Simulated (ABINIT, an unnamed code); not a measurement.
**A GW chain in ABINIT: K2NaAlH6 (Fm-3m)**

How does a plane-wave GW calculation on K2NaAlH6 (Fm-3m) run from the first input to the gap?

Main program and level: ABINIT 10.8.3; LDA and many-body steps on it, plane waves.

### 1. Set-up

It takes space group Fm-3m (No. 225, cubic). Conventional cell: a = 8.028 Å, b = 8.028 Å, c = 8.028 Å, α = 90.00°, β = 90.00°, γ = 90.00°. Nearest to K lie 12 H at 2.85 Å. Na has 6 H at 2.25 Å nearest. Al has 6 H at 1.76 Å nearest. Nearest to H lie 1 Al at 1.76 Å and 1 Na at 2.25 Å and 4 H at 2.49 Å and 4 K at 2.85 Å. Farther neighbours are not listed.

As a file:

```cif
data_structure
_symmetry_space_group_name_H-M 'P 1'
_symmetry_Int_Tables_number 1
_cell_length_a 5.6767
_cell_length_b 5.6767
_cell_length_c 5.6767
_cell_angle_alpha 60.000
_cell_angle_beta 60.000
_cell_angle_gamma 60.000
_cell_volume 129.35
loop_
_atom_site_label
_atom_site_type_symbol
_atom_site_fract_x
_atom_site_fract_y
_atom_site_fract_z
_atom_site_occupancy
K1 K 0.25000 0.25000 0.25000 1
K2 K 0.75000 0.75000 0.75000 1
Na3 Na 0.50000 0.50000 0.50000 1
Al4 Al 0.00000 0.00000 0.00000 1
H5 H 0.21953 0.78047 0.21953 1
H6 H 0.21953 0.78047 0.78047 1
H7 H 0.78047 0.21953 0.78047 1
H8 H 0.78047 0.21953 0.21953 1
H9 H 0.78047 0.78047 0.21953 1
H10 H 0.21953 0.21953 0.78047 1
```

The cell and positions are those that the Materials Project relaxed with its own functionals (PBE, PBE+U or r2SCAN), kept fixed.

### 2. Ground state

This step: ABINIT 10.8.3; DFT, LDA, plane waves, norm-conserving pseudopotentials.

The ground-state density comes first.

The input, run.abi:

```
acell 3*1.0 Angstrom
rprim 
  0.000000000000 4.014033150000 4.014033150000
  4.014033150000 0.000000000000 4.014033150000
  4.014033150000 4.014033150000 0.000000000000
ntypat 4
znucl 19 11 13 1
natom 10
typat 1 1 2 3 4 4 4 4 4 4
xred 
  0.250000000000 0.250000000000 0.250000000000
  0.750000000000 0.750000000000 0.750000000000
  0.500000000000 0.500000000000 0.500000000000
  0.000000000000 0.000000000000 0.000000000000
  0.219525020000 0.780474980000 0.219525020000
  0.219525020000 0.780474980000 0.780474980000
  0.780474980000 0.219525020000 0.780474980000
  0.780474980000 0.219525020000 0.219525020000
  0.780474980000 0.780474980000 0.219525020000
  0.219525020000 0.219525020000 0.780474980000
pp_dirpath "pseudos"
pseudos "K.upf, Na.upf, Al.upf, H.upf"
ecut 38
ngkpt 4 4 4
nshiftk 1
shiftk 0 0 0
kptopt 1
chksymbreak 0
nband 27
occopt 1
tolvrs 1e-10
nstep 60
prtwf 0
optforces 0
optstress 0
indata_prefix "in"
outdata_prefix "out"
tmpdata_prefix "tmp"
```

Launch:

```console
$ OMP_NUM_THREADS=1 mpirun -n 4 abinit run.abi > log
```

Numbers of over 12 decimals in the logs are rounded to 6 here.

Log:

```text
.Version 10.8.3 of ABINIT. v10.8.2 released Aug 2026.

 Symmetries : space group Fm -3 m (#225); Bravais cF (face-center cubic)
================================================================================
 Values of the parameters that define the memory need of the present run
     intxc =       0    ionmov =       0      iscf =       7    lmnmax =       6
     lnmax =       6     mgfft =      60  mpssoang =       3    mqgrid =    3001
     natom =      10  nloc_mem =       1    nspden =       1   nspinor =       1
    nsppol =       1      nsym =      48    n1xccc =    2501    ntypat =       4
    occopt =       1   xclevel =       1
-    mband =          27        mffmem =           1         mkmem =           2
       mpw =        9781          nfft =      216000          nkpt =           8
================================================================================
  Rough estimation (10% accuracy) of disk space for files :
================================================================================

--------------------------------------------------------------------------------
------------- Echo of variables that govern the present computation ------------
--------------------------------------------------------------------------------
 -outvars: echo values of preprocessed input variables --------
            acell      1.8897261259E+00  1.8897261259E+00  1.8897261259E+00 Bohr

      chksymbreak           0
             ecut      3.80000000E+01 Hartree
-          fftalg         312

              ixc       -1012
              kpt      0.00000000E+00  0.00000000E+00  0.00000000E+00
                       2.50000000E-01  0.00000000E+00  0.00000000E+00
                       5.00000000E-01  0.00000000E+00  0.00000000E+00
                       2.50000000E-01  2.50000000E-01  0.00000000E+00
                       5.00000000E-01  2.50000000E-01  0.00000000E+00
                      -2.50000000E-01  2.50000000E-01  0.00000000E+00
                       5.00000000E-01  5.00000000E-01  0.00000000E+00
                      -2.50000000E-01  5.00000000E-01  2.50000000E-01
         kptrlatt        4    0    0      0    4    0      0    0    4
          kptrlen      4.29096341E+01
P           mkmem           2
            natom          10
            nband          27
            ngfft          60      60      60
             nkpt           8
            nstep          60
             nsym          48
           ntypat           4
              occ      2.000000  2.000000  2.000000  2.000000  2.000000  2.000000
                       2.000000  2.000000  2.000000  2.000000  2.000000  2.000000
                       2.000000  2.000000  2.000000  2.000000  2.000000  2.000000
                       0.000000  0.000000  0.000000  0.000000  0.000000  0.000000
                       0.000000  0.000000  0.000000
        optforces           0
        optstress           0
            prtwf           0
            rprim      0.0000000000E+00  4.0140331500E+00  4.0140331500E+00
                       4.0140331500E+00  0.0000000000E+00  4.0140331500E+00
                       4.0140331500E+00  4.0140331500E+00  0.0000000000E+00
          spgroup         225

           tolvrs      1.00000000E-10

             xred      2.5000000000E-01  2.5000000000E-01  2.5000000000E-01
[...]
znucl       19.00000   11.00000   13.00000    1.00000

================================================================================

 chkinp: Checking input parameters for consistency.

================================================================================
== DATASET  1 ==================================================================
-   mpi_nproc: 4, omp_nthreads: 1 (-1 if OMP is not activated)

--- !DatasetInfo
iteration_state: {dtset: 1, }
dimensions: {natom: 10, nkpt: 8, mband: 27, nsppol: 1, nspinor: 1, nspden: 1, mpw: 9781, }
cutoff_energies: {ecut:  38.0, pawecutdg:  -1.0, }
electrons: {nelect:   3.60000000E+01, charge:   0.00000000E+00, occopt:   1.00000000E+00, tsmear:   1.00000000E-02, }

 Real(R)+Recip(G) space primitive vectors, cartesian coordinates (Bohr,Bohr^-1):
 R(1)=  0.0000000  7.5854233  7.5854233  G(1)= -0.0659159  0.0659159  0.0659159
 R(2)=  7.5854233  0.0000000  7.5854233  G(2)=  0.0659159 -0.0659159  0.0659159
 R(3)=  7.5854233  7.5854233  0.0000000  G(3)=  0.0659159  0.0659159 -0.0659159
 Unit cell volume ucvol=  8.7290999E+02 bohr^3
 Angles (23,13,12)=  6.00000000E+01  6.00000000E+01  6.00000000E+01 degrees

 getcut: wavevector=  0.0000  0.0000  0.0000  ngfft=  60  60  60
         ecut(hartree)=     38.000   => boxcut(ratio)=   2.01558

--- Pseudopotential description ------------------------------------------------
- K Generated using ONCVPSP code by D. R. Hamann
- 19.00000   9.00000  180309                  znucl, zion, pspdat
12 -1012 2 -1 2170                            pspcod,pspxc,lmax,lloc,mmax
     nproj     2     2     2
  pspatm : epsatm=    8.21740868
         --- l  ekb(1:nproj) -->
[...]
pspatm: atomic psp has been read  and splines computed

- Na Generated using ONCVPSP code by D. R. Hamann
- 11.00000   9.00000  180309                  znucl, zion, pspdat
12 -1012 1 -1 1968                            pspcod,pspxc,lmax,lloc,mmax
     nproj     2     2     0
  pspatm : epsatm=    9.37365322
         --- l  ekb(1:nproj) -->
[...]
- 13.00000   3.00000  180309                  znucl, zion, pspdat
12 -1012 2 -1 1854                            pspcod,pspxc,lmax,lloc,mmax
     nproj     2     2     2
  pspatm : epsatm=    0.57439143
         --- l  ekb(1:nproj) -->
[...]
pspatm: atomic psp has been read  and splines computed

- H Generated using ONCVPSP code by D. R. Hamann
-  1.00000   1.00000  180309                  znucl, zion, pspdat
12 -1012 1 -1 1180                            pspcod,pspxc,lmax,lloc,mmax
     nproj     2     1     0
  pspatm : epsatm=    0.35439867
         --- l  ekb(1:nproj) -->
[...]
1   -0.275071
 pspatm: atomic psp has been read  and splines computed

   1.02633314E+03                                ecore*ucvol(ha*bohr**3)
--------------------------------------------------------------------------------

_setup2: Arith. and geom. avg. npw (full set) are    9767.641    9767.614

================================================================================

--- !BeginCycle
iteration_state: {dtset: 1, }
solver: {iscf: 7, nstep: 60, nline: 4, wfoptalg: 0, }
tolerances: {tolvrs: 1.00E-10, }

     iter   Etot(hartree)      deltaE(h)  residm     vres2
 ETOT  1  -111.22577488960    -1.112E+02 9.322E-02 8.310E+02
 ETOT  2  -111.36830573328    -1.425E-01 1.463E-02 1.903E+01
 ETOT  3  -111.36932843493    -1.023E-03 1.799E-03 1.646E+00
 ETOT  4  -111.36955816041    -2.297E-04 2.292E-03 1.233E-01
 ETOT  5  -111.36957189798    -1.374E-05 2.984E-03 8.815E-03
 ETOT  6  -111.36957256470    -6.667E-07 6.338E-03 3.788E-04
 ETOT  7  -111.36957258337    -1.867E-08 2.901E-03 2.757E-05
 ETOT  8  -111.36957258541    -2.034E-09 3.581E-03 8.801E-07
 ETOT  9  -111.36957258547    -6.131E-11 9.429E-04 2.234E-08
 ETOT 10  -111.36957258548    -1.252E-11 1.001E-03 8.015E-11

 At SCF step   10       vres2   =  8.02E-11 < tolvrs=  1.00E-10 =>converged.

--- !ResultsGS
iteration_state: {dtset: 1, }
comment   : Summary of ground state results
lattice_vectors:
- [  0.0000000,   7.5854233,   7.5854233, ]
- [  7.5854233,   0.0000000,   7.5854233, ]
- [  7.5854233,   7.5854233,   0.0000000, ]
lattice_lengths: [  10.72741,   10.72741,   10.72741, ]
lattice_angles: [ 60.000,  60.000,  60.000, ] # degrees, (23, 13, 12)
lattice_volume:   8.7290999E+02
convergence: {deltae: -1.252E-11, res2:  8.015E-11, residm:  1.001E-03, diffor:  0.000E+00, }
etotal    :  -1.11369573E+02
entropy   :   0.00000000E+00
fermie    :   6.88785229E-02
cartesian_stress_tensor: null
pressure_GPa: null
xred      :
- [  2.5000E-01,   2.5000E-01,   2.5000E-01,  K]
- [  7.5000E-01,   7.5000E-01,   7.5000E-01,  K]
- [  5.0000E-01,   5.0000E-01,   5.0000E-01, Na]
- [  0.0000E+00,   0.0000E+00,   0.0000E+00, Al]
- [  2.1953E-01,   7.8047E-01,   2.1953E-01,  H]
- [  2.1953E-01,   7.8047E-01,   7.8047E-01,  H]
- [  7.8047E-01,   2.1953E-01,   7.8047E-01,  H]
- [  7.8047E-01,   2.1953E-01,   2.1953E-01,  H]
- [  7.8047E-01,   7.8047E-01,   2.1953E-01,  H]
- [  2.1953E-01,   2.1953E-01,   7.8047E-01,  H]
cartesian_forces: null
force_length_stats: {min: null, max: null, mean: null, }

 Integrated electronic density in atomic spheres:
 ------------------------------------------------
 Atom  Sphere_radius  Integrated_density
[...]
================================================================================

 ----iterations are completed or convergence reached----

 Mean square residual over all n,k,spin=   51.197E-07; max=  10.013E-04
 reduced coordinates (array xred) for   10 atoms
[...]
0.780474980000      0.219525020000      0.780474980000
       0.780474980000      0.219525020000      0.219525020000
       0.780474980000      0.780474980000      0.219525020000
       0.219525020000      0.219525020000      0.780474980000
 rms dE/dt=  0.0000E+00; max dE/dt=  0.0000E+00; dE/dt below (all hartree)
    1       0.000000000000      0.000000000000      0.000000000000
    2       0.000000000000      0.000000000000      0.000000000000
    3       0.000000000000      0.000000000000      0.000000000000
    4       0.000000000000      0.000000000000      0.000000000000
    5       0.000000000000      0.000000000000      0.000000000000
    6       0.000000000000      0.000000000000      0.000000000000
    7       0.000000000000      0.000000000000      0.000000000000
    8       0.000000000000      0.000000000000      0.000000000000
    9       0.000000000000      0.000000000000      0.000000000000
   10       0.000000000000      0.000000000000      0.000000000000

 cartesian coordinates (angstrom) at end:
[...]
6      6.265705     4.014033     4.014033
    7      4.014033     6.265705     4.014033
    8      1.762361     4.014033     4.014033
    9      4.014033     4.014033     6.265705
   10      4.014033     4.014033     1.762361
 length scales=  1.889726125908  1.889726125908  1.889726125908 bohr
              =  1.000000000000  1.000000000000  1.000000000000 angstroms
 prteigrs : about to open file out_EIG
 Fermi (or HOMO) energy (hartree) =   0.06888   Average Vxc (hartree)=  -0.32243
 Eigenvalues (hartree) for nkpt=   8  k points:
 kpt#   1, nband= 27, wtk=  0.01563, kpt=  0.0000  0.0000  0.0000 (reduced coord)
  -1.78159   -0.99854   -0.99717   -0.77197   -0.77197   -0.77197   -0.40275   -0.40275
  -0.40275   -0.39745   -0.39745   -0.39745   -0.17405   -0.02761   -0.02761   -0.02761
   0.05097    0.05097    0.14322    0.26493    0.26493    0.26493    0.28232    0.28232
   0.28232    0.34676    0.34804
 prteigrs : prtvol=0 or 1, do not print more k-points.

--- !EnergyTerms
iteration_state     : {dtset: 1, }
comment             : Components of total free energy in Hartree
kinetic             :  5.24981900939421E+01
hartree             :  3.32144982500754E+01
xc                  : -2.23281335476296E+01
Ewald energy        : -6.40317188521641E+01
psp_core            :  1.17576057051568E+00
local_psp           : -1.05469356059336E+02
non_local_psp       : -6.42881304088403E+00
total_energy        : -1.11369572585480E+02
total_energy_eV     : -3.03052045567332E+03
band_energy         : -1.73338281586264E+01

== END DATASET(S) ==============================================================
================================================================================

 -outvars: echo values of variables after computation  --------
           etotal     -1.1136957259E+02
            nband          27
             nkpt           8
          spgroup         225
 [... the other variables as echoed above ...]

 Calculation completed.
```

It took 22 s on 4 MPI ranks of Arm Neoverse V2, shared host; peak memory 0.5 GiB.

Numbers from this step:

```
total energy               : -3030.5205 eV
gap                        : 2.023 eV
k of the valence top       : 0.5, 0.5, 0
k of the conduction bottom : 0, 0, 0
least direct gap           : 2.510 eV
```

The gap is indirect, with the least direct gap 0.49 eV higher.

(Part 1 of 3 ends here.)

[Paths, hosts, dates, memory and timing lines, banners, echoed tables and standing remarks are left out of the program output.]

[Logs are printed without paths, hosts, clocks, repeated set-up lines and the standing remarks that a program may print on its own settings, such as how far it seeks lower states.]

[Runs of the session that timed out or met a known fault of the program may be left out.]

[Hosts, paths, dates, database ids (printed as entryN), source tags and the programs' standing remarks are cut or masked in the printed files.]

[G0W0 gaps are taken among the corrected bands and points alone; a level outside them can change the order at an edge.]

[Where the unnamed code stands beside ABINIT at settings called matched, ABINIT's density can come from a denser mesh and the files from another edition; pairs whose starting gaps differed by over 0.03 eV were left out, so agreement reads better than it is.]
